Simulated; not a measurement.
# Magnetic state of LiMnN2 from several starts, part 2 of 2

Aim: find out whether LiMnN2 carries moments, and which collinear order costs least.

Plane-wave spin-polarised DFT; first run at PBEsol with U = 4 eV on Mn d; each input names its own settings.

So far, largest site moment (μB): step 2 (run 1 (ferro ++)) 2.07.

### 3. Order 2, typed as antiferro +−

Level of this step: PBEsol with U = 4 eV on Mn d; plane-wave spin-polarised DFT, collinear, default PAW files, self-consistent single point.

Opposed moments come next; the k mesh has the same density, so that energies compare.

The shells start from the occupation matrices of the lowest run so far, in the hope that the orders share one orbital state.

Contents of input.yaml:

```yaml
crystal:
  lattice:
    - [-2.2806903281, 2.2806903281, 4.1960619754]
    - [2.2806903281, -2.2806903281, 4.1960619754]
    - [2.2806903281, 2.2806903281, -4.1960619754]
  atoms:
    - { symbol: Li, position: [0.25, 0.75, 0.5] }
    - { symbol: Li, position: [0.5, 0.5, 0.0] }
    - { symbol: Mn, position: [0.75, 0.25, 0.5], spin: 4.5 }
    - { symbol: Mn, position: [0.0, 0.0, 0.0], spin: -4.5 }
    - { symbol: "N", position: [0.375, 0.943481, 0.068481] }
    - { symbol: "N", position: [0.875, 0.306519, 0.931519] }
    - { symbol: "N", position: [0.056519, 0.125, 0.431519] }
    - { symbol: "N", position: [0.693481, 0.625, 0.568481] }
magnetization:
  spin_polarized: true
kpoints:
  mp_grid: { grid: [8, 8, 8] }
hamiltonian:
  xc: pbesol
  hubbard:
    occupation_matrices:
      a2_more:
        matrix:
          - [0.9067, 0.0, 0.0, 0.0, 0.0]
          - [0.0, 0.7233, 0.0, 0.0, 0.0]
          - [0.0, 0.0, 0.7233, 0.0, 0.0]
          - [0.0, 0.0, 0.0, 0.8801, 0.0919]
          - [0.0, 0.0, 0.0, 0.0919, 0.7981]
      a2_less:
        matrix:
          - [0.2243, 0.0, 0.0, 0.0, 0.0]
          - [0.0, 0.3763, 0.0, 0.0, 0.0]
          - [0.0, 0.0, 0.3763, 0.0, 0.0]
          - [0.0, 0.0, 0.0, 0.2269, -0.0834]
          - [0.0, 0.0, 0.0, -0.0834, 0.3177]
      a3_more:
        matrix:
          - [0.9067, 0.0, 0.0, 0.0, 0.0]
          - [0.0, 0.7233, 0.0, 0.0, 0.0]
          - [0.0, 0.0, 0.7233, 0.0, 0.0]
          - [0.0, 0.0, 0.0, 0.8801, -0.0919]
          - [0.0, 0.0, 0.0, -0.0919, 0.7981]
      a3_less:
        matrix:
          - [0.2243, 0.0, 0.0, 0.0, 0.0]
          - [0.0, 0.3763, 0.0, 0.0, 0.0]
          - [0.0, 0.0, 0.3763, 0.0, 0.0]
          - [0.0, 0.0, 0.0, 0.2269, 0.0834]
          - [0.0, 0.0, 0.0, 0.0834, 0.3177]
    sites:
      - { site: 2, l: d, u_eff: 4.0, starting_ns: [{ spin: up, occupation_matrix: a2_more }, { spin: down, occupation_matrix: a2_less }] }
      - { site: 3, l: d, u_eff: 4.0, starting_ns: [{ spin: up, occupation_matrix: a3_less }, { spin: down, occupation_matrix: a3_more }] }
    projectors: ortho-atomic
scf:
  occupations: { method: fermi_dirac, width: 0.1 }
  lower_state_search: "off"
checkpoint:
  write: ground.run
  compress: false
  write_wavefunctions: false
  write_every: 100000
```

The run is started by

```
$ dft run input.yaml --threads 4 --pin off --max-ram 8192MiB --backend cpu --events-out ev --progress --plain --runs-dir out
```

Numbers of over 12 decimals in the logs are rounded to 6 here.

The program printed:

```text
[...]
Crystal: 8 atoms, lattice volume = 87.304 Å³
Basis set: ecut = 420 eV, 1687 PW (Γ)
Bands: 41, of which v1, the nominal top of the filled ones, is band 28 counted from 1 (27 counted from 0)
Symmetry: 4 space group operations
[...]
k-points: 78 of 512 (time reversal used)
[...]
Starting moments: Σ|m| = 9 μB on 2 of 8 sites
Starting magnetic order: altermagnet, g-wave, planar spin-momentum locking; spin-degenerate planes through Γ normal to [0 1 1], [1 -1 0], [1 0 1], [1 1 2] of the run's lattice
[...]
SCF iter   1: F=—  HF=-9650.904339 eV  |F-HF|=—  |Δ(HF+E_count)|=         —  Δρ=1.03e-1 (↑1.03e-1 ↓1.03e-1)  dr2=9.42e0  dr2_m=6.56e0  M=0.000 μB ∫|m|=5.789 μB  β_m=0.30  ethr=3.10e-3  ⟨swp⟩=4.8  Hψ=21996  notcnv=0  defer=384
[...]
SCF iter  19: F=-9652.033635 eV  HF=-9652.033635 eV  |F-HF|=8.75e-9  |Δ(HF+E_count)|=   1.82e-8  Δρ=2.22e-6 (↑2.22e-6 ↓2.21e-6)  dr2=1.50e-8  dr2_m=3.18e-10  M=-0.000 μB ∫|m|=3.453 μB  ethr=1.79e-10  ⟨swp⟩=2.0  Hψ=11404  notcnv=0
SCF 1 converged in 19 iterations: F = -9652.033635 eV  dr2 = 1.50e-8
[...]
SCF converged after 19 iterations
Magnetization: -0.0000 μB (28.0000 up, 28.0000 down)
Absolute magnetization: 3.4569 μB (∫|ρ↑−ρ↓|, with the PAW one-centre terms)
[...]
Per-site moments (μB) at R_I (Å): [(-0.000341051, 0.876133), (0.000341046, 0.876133), (1.333031, 0.724682), (-1.333030, 0.724682), (-3.00774953638704e-7, 0.724682), (-3.007749534594914e-7, 0.724682), (-3.00774953320666e-7, 0.724682), (-3.0077495365809836e-7, 0.724682)]
Free energy (F): -9652.033635 eV
[...]
Internal energy: -9651.978936 eV  (E = F + TS)
E sigma→0 (E₀):  -9652.006285 eV
Entropy (-TS):   -0.054698 eV (-6.837 meV/atom)
Fermi energy:    7.465943 eV
[...]
--- Specified on-site occupations, and those of the state reported ---
  electrons in the specified blocks: 11.1060 specified, 11.2624 found
  site 3 (l=d) ↑: largest change of an orbital's occupation 0.1666; electrons 1.5215 specified, 2.0286 found; spectral distance 0.2502
  site 2 (l=d) ↓: largest change of an orbital's occupation 0.1666; electrons 1.5215 specified, 2.0286 found; spectral distance 0.2502
[...]
Occupation matrices written to <dir>
```

Wall time 23 s (4 threads of Arm Neoverse V2, shared host); peak memory 0.75 GiB; 91 s of CPU time.

Site moment by atom:

```tsv
atom	site moment (μB)
Li1	0.00
Li2	0.00
Mn3	1.33
Mn4	-1.33
N5	0.00
N6	0.00
N7	0.00
N8	0.00
```

The run ends antiferromagnetic, with moments up to 1.33 μB, 80.8 meV an atom above the first run in free energy.

### 4. Order 3, typed as antiferro q=(0,1/2,0) +−−+

Wavevectors q are in fractions of the reciprocal vectors of the first cell as typed.

The shells start from the occupation matrices of the lowest run so far, in the hope that the orders share one orbital state.

The cell is doubled to 16 atoms to hold this order.

Contents of input.yaml:

```yaml
crystal:
  lattice:
    - [-2.2806903281, 2.2806903281, 4.1960619754]
    - [4.5613806562, -4.5613806562, 8.3921239508]
    - [2.2806903281, 2.2806903281, -4.1960619754]
  atoms:
    - { symbol: Li, position: [0.25, 0.375, 0.5] }
    - { symbol: Li, position: [0.25, 0.875, 0.5] }
    - { symbol: Li, position: [0.5, 0.25, 0.0] }
    - { symbol: Li, position: [0.5, 0.75, 0.0] }
    - { symbol: Mn, position: [0.75, 0.125, 0.5], spin: 4.5 }
    - { symbol: Mn, position: [0.75, 0.625, 0.5], spin: -4.5 }
    - { symbol: Mn, position: [0.0, 0.0, 0.0], spin: -4.5 }
    - { symbol: Mn, position: [0.0, 0.5, 0.0], spin: 4.5 }
    - { symbol: "N", position: [0.375, 0.4717405, 0.068481] }
    - { symbol: "N", position: [0.375, 0.9717405, 0.068481] }
    - { symbol: "N", position: [0.875, 0.1532595, 0.931519] }
    - { symbol: "N", position: [0.875, 0.6532595, 0.931519] }
    - { symbol: "N", position: [0.056519, 0.0625, 0.431519] }
    - { symbol: "N", position: [0.056519, 0.5625, 0.431519] }
    - { symbol: "N", position: [0.693481, 0.3125, 0.568481] }
    - { symbol: "N", position: [0.693481, 0.8125, 0.568481] }
magnetization:
  spin_polarized: true
kpoints:
  mp_grid: { grid: [8, 4, 8] }
hamiltonian:
  xc: pbesol
  hubbard:
    occupation_matrices:
      a2_more:
        matrix:
          - [0.9067, 0.0, 0.0, 0.0, 0.0]
          - [0.0, 0.7233, 0.0, 0.0, 0.0]
          - [0.0, 0.0, 0.7233, 0.0, 0.0]
          - [0.0, 0.0, 0.0, 0.8801, 0.0919]
          - [0.0, 0.0, 0.0, 0.0919, 0.7981]
      a2_less:
        matrix:
          - [0.2243, 0.0, 0.0, 0.0, 0.0]
          - [0.0, 0.3763, 0.0, 0.0, 0.0]
          - [0.0, 0.0, 0.3763, 0.0, 0.0]
          - [0.0, 0.0, 0.0, 0.2269, -0.0834]
          - [0.0, 0.0, 0.0, -0.0834, 0.3177]
      a3_more:
        matrix:
          - [0.9067, 0.0, 0.0, 0.0, 0.0]
          - [0.0, 0.7233, 0.0, 0.0, 0.0]
          - [0.0, 0.0, 0.7233, 0.0, 0.0]
          - [0.0, 0.0, 0.0, 0.8801, -0.0919]
          - [0.0, 0.0, 0.0, -0.0919, 0.7981]
      a3_less:
        matrix:
          - [0.2243, 0.0, 0.0, 0.0, 0.0]
          - [0.0, 0.3763, 0.0, 0.0, 0.0]
          - [0.0, 0.0, 0.3763, 0.0, 0.0]
          - [0.0, 0.0, 0.0, 0.2269, 0.0834]
          - [0.0, 0.0, 0.0, 0.0834, 0.3177]
    sites:
      - { site: 4, l: d, u_eff: 4.0, starting_ns: [{ spin: up, occupation_matrix: a2_more }, { spin: down, occupation_matrix: a2_less }] }
      - { site: 5, l: d, u_eff: 4.0, starting_ns: [{ spin: up, occupation_matrix: a2_less }, { spin: down, occupation_matrix: a2_more }] }
      - { site: 6, l: d, u_eff: 4.0, starting_ns: [{ spin: up, occupation_matrix: a3_less }, { spin: down, occupation_matrix: a3_more }] }
      - { site: 7, l: d, u_eff: 4.0, starting_ns: [{ spin: up, occupation_matrix: a3_more }, { spin: down, occupation_matrix: a3_less }] }
    projectors: ortho-atomic
scf:
  occupations: { method: fermi_dirac, width: 0.1 }
  lower_state_search: "off"
checkpoint:
  write: ground.run
  compress: false
  write_wavefunctions: false
  write_every: 100000
```

The program printed:

```text
[...]
Crystal: 16 atoms, lattice volume = 174.608 Å³
Basis set: ecut = 420 eV, 3407 PW (Γ)
Bands: 81, of which v1, the nominal top of the filled ones, is band 56 counted from 1 (55 counted from 0)
Symmetry: 2 space group operations
[...]
k-points: 78 of 256 (time reversal used)
[...]
Starting moments: Σ|m| = 18 μB on 4 of 16 sites
[...]
Free energy (F): -19304.360625 eV
[...]
Internal energy: -19304.234905 eV  (E = F + TS)
E sigma→0 (E₀):  -19304.297765 eV
Entropy (-TS):   -0.125720 eV (-7.858 meV/atom)
Fermi energy:    7.448832 eV
[...]
--- Specified on-site occupations, and those of the state reported ---
  electrons in the specified blocks: 22.2120 specified, 22.5059 found
[...]
Occupation matrices written to <dir>
[key lines of the parts left out:]
SCF converged after 20 iterations
Magnetization: 0.0000 μB (56.0000 up, 56.0000 down)
```

Elapsed: 57 s, on 4 threads; peak memory 1.8 GiB.

Site moment by atom:

```tsv
atom	site moment (μB)
Li1	0.00
Li2	0.00
Li3	0.00
Li4	0.00
Mn5	1.50
Mn6	-1.50
Mn7	-1.50
Mn8	1.50
N9	0.00
N10	0.00
N11	0.00
N12	0.00
N13	0.00
N14	0.00
N15	-0.20
N16	0.20
```

The run ends antiferromagnetic, with moments up to 1.50 μB, 62.5 meV an atom above the first run in free energy.

### 5. Run 4 (antiferro q=(1/2,1/2,1/2) +−+−)

A self-consistent run from these starting moments shows which magnetic state they lead to.

The shells start from the occupation matrices of the lowest run so far, in the hope that the orders share one orbital state.

This order needs a doubled cell of 16 atoms.

This run holds the same structure in another cell (a 5.292 → 10.585 Å, b 10.585 → 8.392 Å, c 5.292 → 4.561 Å, α 128.9 → 90.0°, β 128.9 → 64.5°, γ 75.1 → 37.5°).

Contents of input.yaml:

```yaml
crystal:
  lattice:
    - [-4.5613806562, 4.5613806562, 8.3921239508]
    - [0.0, 0.0, 8.3921239508]
    - [0.0, 4.5613806562, 0.0]
  atoms:
    - { symbol: Li, position: [0.5, 0.75, 0.5] }
    - { symbol: Li, position: [0.0, 0.75, 0.5] }
    - { symbol: Li, position: [0.0, 0.5, 0.0] }
    - { symbol: Li, position: [0.5, 0.5, 0.0] }
    - { symbol: Mn, position: [0.0, 0.25, 0.5], spin: 4.5 }
    - { symbol: Mn, position: [0.5, 0.25, 0.5], spin: -4.5 }
    - { symbol: Mn, position: [0.0, 0.0, 0.0], spin: 4.5 }
    - { symbol: Mn, position: [0.5, 0.0, 0.0], spin: -4.5 }
    - { symbol: "N", position: [0.681519, 0.943481, 0.068481] }
    - { symbol: "N", position: [0.181519, 0.943481, 0.068481] }
    - { symbol: "N", position: [0.818481, 0.306519, 0.931519] }
    - { symbol: "N", position: [0.318481, 0.306519, 0.931519] }
    - { symbol: "N", position: [0.75, 0.125, 0.431519] }
    - { symbol: "N", position: [0.25, 0.125, 0.431519] }
    - { symbol: "N", position: [0.75, 0.625, 0.568481] }
    - { symbol: "N", position: [0.25, 0.625, 0.568481] }
magnetization:
  spin_polarized: true
kpoints:
  mp_grid: { grid: [4, 8, 8] }
hamiltonian:
  xc: pbesol
  hubbard:
    occupation_matrices:
      a2_more:
        matrix:
          - [0.9067, 0.0, 0.0, 0.0, 0.0]
          - [0.0, 0.7233, 0.0, 0.0, 0.0]
          - [0.0, 0.0, 0.7233, 0.0, 0.0]
          - [0.0, 0.0, 0.0, 0.8801, 0.0919]
          - [0.0, 0.0, 0.0, 0.0919, 0.7981]
      a2_less:
        matrix:
          - [0.2243, 0.0, 0.0, 0.0, 0.0]
          - [0.0, 0.3763, 0.0, 0.0, 0.0]
          - [0.0, 0.0, 0.3763, 0.0, 0.0]
          - [0.0, 0.0, 0.0, 0.2269, -0.0834]
          - [0.0, 0.0, 0.0, -0.0834, 0.3177]
      a3_more:
        matrix:
          - [0.9067, 0.0, 0.0, 0.0, 0.0]
          - [0.0, 0.7233, 0.0, 0.0, 0.0]
          - [0.0, 0.0, 0.7233, 0.0, 0.0]
          - [0.0, 0.0, 0.0, 0.8801, -0.0919]
          - [0.0, 0.0, 0.0, -0.0919, 0.7981]
      a3_less:
        matrix:
          - [0.2243, 0.0, 0.0, 0.0, 0.0]
          - [0.0, 0.3763, 0.0, 0.0, 0.0]
          - [0.0, 0.0, 0.3763, 0.0, 0.0]
          - [0.0, 0.0, 0.0, 0.2269, 0.0834]
          - [0.0, 0.0, 0.0, 0.0834, 0.3177]
    sites:
      - { site: 4, l: d, u_eff: 4.0, starting_ns: [{ spin: up, occupation_matrix: a2_more }, { spin: down, occupation_matrix: a2_less }] }
      - { site: 5, l: d, u_eff: 4.0, starting_ns: [{ spin: up, occupation_matrix: a2_less }, { spin: down, occupation_matrix: a2_more }] }
      - { site: 6, l: d, u_eff: 4.0, starting_ns: [{ spin: up, occupation_matrix: a3_more }, { spin: down, occupation_matrix: a3_less }] }
      - { site: 7, l: d, u_eff: 4.0, starting_ns: [{ spin: up, occupation_matrix: a3_less }, { spin: down, occupation_matrix: a3_more }] }
    projectors: ortho-atomic
scf:
  occupations: { method: fermi_dirac, width: 0.1 }
  lower_state_search: "off"
checkpoint:
  write: ground.run
  compress: false
  write_wavefunctions: false
  write_every: 100000
```

The program printed:

```text
[...]
Free energy (F): -19304.660537 eV
[...]
Internal energy: -19304.529073 eV  (E = F + TS)
E sigma→0 (E₀):  -19304.594805 eV
Entropy (-TS):   -0.131464 eV (-8.216 meV/atom)
Fermi energy:    7.469104 eV
[...]
--- Specified on-site occupations, and those of the state reported ---
  electrons in the specified blocks: 22.2120 specified, 22.4681 found
[...]
Occupation matrices written to <dir>
[key lines of the parts left out:]
SCF converged after 18 iterations
Magnetization: 0.0000 μB (56.0000 up, 56.0000 down)
```

Elapsed: 39 s, on 4 threads; peak memory 1.5 GiB; 2.6 min of CPU time.

The run ends antiferromagnetic, with moments up to 1.65 μB, 43.7 meV an atom above the first run in free energy.

### 6. Run 5 (antiferro q=(0,1/2,0) +−+−)

The density is converged from the given moments; the state reached depends on that start.

To compare like with like, the orbital state of the lowest run so far is carried over.

The cell is doubled to 16 atoms to hold this order.

input.yaml, the sections that differ from step 5:

```yaml
crystal:
  lattice:
    - [-2.2806903281, 2.2806903281, 4.1960619754]
    - [4.5613806562, -4.5613806562, 8.3921239508]
    - [2.2806903281, 2.2806903281, -4.1960619754]
  atoms:
    - { symbol: Li, position: [0.25, 0.375, 0.5] }
    - { symbol: Li, position: [0.25, 0.875, 0.5] }
    - { symbol: Li, position: [0.5, 0.25, 0.0] }
    - { symbol: Li, position: [0.5, 0.75, 0.0] }
    - { symbol: Mn, position: [0.75, 0.125, 0.5], spin: 4.5 }
    - { symbol: Mn, position: [0.75, 0.625, 0.5], spin: -4.5 }
    - { symbol: Mn, position: [0.0, 0.0, 0.0], spin: 4.5 }
    - { symbol: Mn, position: [0.0, 0.5, 0.0], spin: -4.5 }
    - { symbol: "N", position: [0.375, 0.4717405, 0.068481] }
    - { symbol: "N", position: [0.375, 0.9717405, 0.068481] }
    - { symbol: "N", position: [0.875, 0.1532595, 0.931519] }
    - { symbol: "N", position: [0.875, 0.6532595, 0.931519] }
    - { symbol: "N", position: [0.056519, 0.0625, 0.431519] }
    - { symbol: "N", position: [0.056519, 0.5625, 0.431519] }
    - { symbol: "N", position: [0.693481, 0.3125, 0.568481] }
    - { symbol: "N", position: [0.693481, 0.8125, 0.568481] }
kpoints:
  mp_grid: { grid: [8, 4, 8] }
# magnetization, hamiltonian, scf, checkpoint: as in step 5
```

The program printed:

```text
[...]
Crystal: 16 atoms, lattice volume = 174.608 Å³
Basis set: ecut = 420 eV, 3407 PW (Γ)
Bands: 81, of which v1, the nominal top of the filled ones, is band 56 counted from 1 (55 counted from 0)
Symmetry: 2 space group operations
[...]
k-points: 78 of 256 (time reversal used)
[...]
Starting moments: Σ|m| = 18 μB on 4 of 16 sites
[...]
Free energy (F): -19305.029057 eV
[...]
Internal energy: -19304.919682 eV  (E = F + TS)
E sigma→0 (E₀):  -19304.974369 eV
Entropy (-TS):   -0.109375 eV (-6.836 meV/atom)
Fermi energy:    7.525801 eV
[...]
--- Specified on-site occupations, and those of the state reported ---
  electrons in the specified blocks: 22.2120 specified, 22.3717 found
[...]
Occupation matrices written to <dir>
[key lines of the parts left out:]
SCF converged after 18 iterations
Magnetization: 0.0000 μB (56.0000 up, 56.0000 down)
```

Wall time 48 s (4 threads); peak memory 1.8 GiB.

The run ends antiferromagnetic, with moments up to 1.86 μB, 20.7 meV an atom above the first run in free energy.

### 7. Order 6, typed as antiferro q=(0,0,1/2) +−+−

To compare like with like, the orbital state of the lowest run so far is carried over.

This order needs a doubled cell of 16 atoms.

This run holds the same structure in another cell (b 10.585 → 5.292 Å, c 5.292 → 10.585 Å).

input.yaml, the sections that differ from step 6:

```yaml
crystal:
  lattice:
    - [-2.2806903281, 2.2806903281, 4.1960619754]
    - [2.2806903281, -2.2806903281, 4.1960619754]
    - [4.5613806562, 4.5613806562, -8.3921239508]
  atoms:
    - { symbol: Li, position: [0.25, 0.75, 0.25] }
    - { symbol: Li, position: [0.25, 0.75, 0.75] }
    - { symbol: Li, position: [0.5, 0.5, 0.0] }
    - { symbol: Li, position: [0.5, 0.5, 0.5] }
    - { symbol: Mn, position: [0.75, 0.25, 0.25], spin: 4.5 }
    - { symbol: Mn, position: [0.75, 0.25, 0.75], spin: -4.5 }
    - { symbol: Mn, position: [0.0, 0.0, 0.0], spin: 4.5 }
    - { symbol: Mn, position: [0.0, 0.0, 0.5], spin: -4.5 }
    - { symbol: "N", position: [0.375, 0.943481, 0.0342405] }
    - { symbol: "N", position: [0.375, 0.943481, 0.5342405] }
    - { symbol: "N", position: [0.875, 0.306519, 0.4657595] }
    - { symbol: "N", position: [0.875, 0.306519, 0.9657595] }
    - { symbol: "N", position: [0.056519, 0.125, 0.2157595] }
    - { symbol: "N", position: [0.056519, 0.125, 0.7157595] }
    - { symbol: "N", position: [0.693481, 0.625, 0.2842405] }
    - { symbol: "N", position: [0.693481, 0.625, 0.7842405] }
kpoints:
  mp_grid: { grid: [8, 8, 4] }
# magnetization, hamiltonian, scf, checkpoint: as in step 6
```

The program printed:

```text
[...]
Crystal: 16 atoms, lattice volume = 174.608 Å³
Basis set: ecut = 420 eV, 3389 PW (Γ)
Bands: 81, of which v1, the nominal top of the filled ones, is band 56 counted from 1 (55 counted from 0)
Symmetry: 2 space group operations
[...]
k-points: 86 of 256 (time reversal used)
[...]
Starting moments: Σ|m| = 18 μB on 4 of 16 sites
[...]
Free energy (F): -19304.699779 eV
[...]
Internal energy: -19304.601650 eV  (E = F + TS)
E sigma→0 (E₀):  -19304.650714 eV
Entropy (-TS):   -0.098129 eV (-6.133 meV/atom)
Fermi energy:    7.506158 eV
[...]
--- Specified on-site occupations, and those of the state reported ---
  electrons in the specified blocks: 22.2120 specified, 22.4634 found
[...]
Occupation matrices written to <dir>
[key lines of the parts left out:]
SCF converged after 18 iterations
Magnetization: 0.0000 μB (56.0000 up, 56.0000 down)
```

It took 49 s on 4 threads; peak memory 1.9 GiB.

The run ends antiferromagnetic, with moments up to 1.67 μB, 41.3 meV an atom above the first run in free energy.

### 8. Energies of the orders

Lowest of the starts tried; no proof of the ground state. Ranking, by row:

```tsv
typed order	final state	order kept	energy over the lowest (meV an atom)	energy (meV a magnetic atom)	largest moment (μB)	net moment (μB a cell)	atoms
ferro ++	ferromagnetic	yes	0	0	2.066	3.999	8
antiferro q=(0,1/2,0) +-+-	antiferromagnetic	yes	20.68	82.74	1.857	0	16
antiferro q=(0,0,1/2) +-+-	antiferromagnetic	yes	41.26	165.1	1.668	0	16
antiferro q=(1/2,1/2,1/2) +-+-	antiferromagnetic	yes	43.72	174.9	1.653	0	16
antiferro q=(0,1/2,0) +--+	antiferromagnetic	yes	62.46	249.8	1.499	0	16
antiferro +-	antiferromagnetic	yes	80.8	323.2	1.333	0	8
```

### 9. Against a Heisenberg model

Couplings from a run on the lowest state (constrained moments), for some of the shells:

```tsv
pair	distance (Å)	mean J (meV)	range within the shell (meV)
Mn–Mn	3.10	70.6	0
Mn–Mn	4.56	-3.98	0
Mn–Mn	5.29	-2.38	0
Mn–Mn	5.51	0.136	0
Mn–Mn	6.45	0.110	0
Mn–Mn	6.69	0.0431	0
Mn–Mn	7.16	-1.30	0
Mn–Mn	8.10	-0.216	0
```

With E = −Σ J e·e over ordered pairs, summed pair by pair out to 11.59 Å, the orders cost (meV a magnetic atom):

```tsv
typed order	self-consistent	from the couplings
ferro ++	0.0	0.0
antiferro q=(0,1/2,0) +-+-	82.7	103.3
antiferro q=(0,0,1/2) +-+-	165.1	224.2
antiferro q=(1/2,1/2,1/2) +-+-	174.9	235.9
antiferro q=(0,1/2,0) +--+	249.8	378.7
antiferro +-	323.2	551.3
```

### 10. Results

```yaml
lowest_state_found: ferromagnetic (typed ferro ++)
largest_site_moment_in_that_state: 2.07 μB
net_moment_a_cell_in_that_state: 4 μB
next_state: antiferromagnetic, 82.7 meV a magnetic atom higher
```

What this shows: Of the runs that finished, the ferromagnetic state from the start «ferro ++» lies lowest, with moments up to 2.07 μB, 83 meV a magnetic atom below the next, an antiferromagnetic state. The couplings rank the orders as the self-consistent runs do; the largest miss is 228 meV, on an order at 323 meV.

What this leaves open: Only free energies at a smearing of 0.1 eV are compared; with states at the Fermi level the differences shift at zero width. Only the starts of this study were tried, which is no proof of the ground state: further patterns and wavevectors are not in the ranking. The cell is a computed entry of a database, at its computed volume; whether it is the phase that this substance takes at low temperature was not checked, so the results belong to this structure alone.

[Logs and program files are shortened in this print: banners, set-up blocks, solver, clock and traceback lines can be left out without a mark of their own.]

[Logs are printed without paths, hosts, clocks, repeated set-up lines and the standing remarks that a program may print on its own settings, such as how far it seeks lower states.]

[Hosts, paths, dates, database ids (printed as entryN), source tags and the programs' standing remarks are cut or masked in the printed files.]

[Where a cell is said to come from a database of computed structures, the database is the Materials Project.]
